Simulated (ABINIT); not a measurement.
SiC (F-43m), treated twice.

```
Si C
1.0
     0.00000    2.17900    2.17900
     2.17900    0.00000    2.17900
     2.17900    2.17900    0.00000
Si C
1 1
Cartesian
  0.0000 0.0000 0.0000
  1.0895 1.0895 1.0895
```

The cell and positions come from the Crystallography Open Database and are kept as given unless a step says otherwise.

The first (ABINIT, G0W0 on PBE, norm-conserving files, 6×6×6 mesh, 29 bands, screening to 130.6 eV, Godby-Needs plasmon pole) moved the gap on the mesh from 1.36 eV to 1.90 eV.

**Question.** What gap does the second give (ABINIT, evGW0 on PBE, norm-conserving files, 6×6×6 mesh, 29 bands, screening to 130.6 eV, Godby-Needs plasmon pole, carried to self-consistency)?

2.00 eV, that is +0.10 eV from the first. Updating the levels in G widens the gap a little.

Wall times in the study that this comes from, which may hold more runs than are used here (ABINIT, PBE, SiC, 2 atoms, cutoff 37 Ha), all on 4 MPI ranks of Arm Neoverse V1, shared host:

| run | k-mesh | bands | screening cutoff | frequencies | runs | wall time |
| --- | --- | --- | --- | --- | --- | --- |
| SCF | 8×8×8 | – | – | – | 1 | 4.2 s |
| states at fixed density | 6×6×6 | 33 | – | – | 1 | 4.2 s |
| screening | 6×6×6 | 29 | 4.8 Ha | plasmon pole | 1 | 11 s |
| G0W0 self-energy | 6×6×6 | 29 | 4.8 Ha | plasmon pole | 1 | 2.9 s |
| evGW0 self-energy, one cycle | 6×6×6 | 29 | 4.8 Ha | plasmon pole | 3 | 36 s each |

Each time is that of one step. Some steps read the files of earlier runs, which need not all be listed here.

[Paths, hosts, dates, memory and timing lines, banners, echoed tables and standing remarks are left out of the program output.]

[Logs are printed without paths, hosts, clocks, repeated set-up lines and the standing remarks that a program may print on its own settings, such as how far it seeks lower states.]

[Runs of the session that timed out or met a known fault of the program may be left out.]

[Hosts, paths, dates, database ids (printed as entryN), source tags and the programs' standing remarks are cut or masked in the printed files.]

[G0W0 gaps are taken among the corrected bands and points alone; a level outside them can change the order at an edge.]

[Where the unnamed code stands beside ABINIT at settings called matched, ABINIT's density can come from a denser mesh and the files from another edition; pairs whose starting gaps differed by over 0.03 eV were left out, so agreement reads better than it is.]
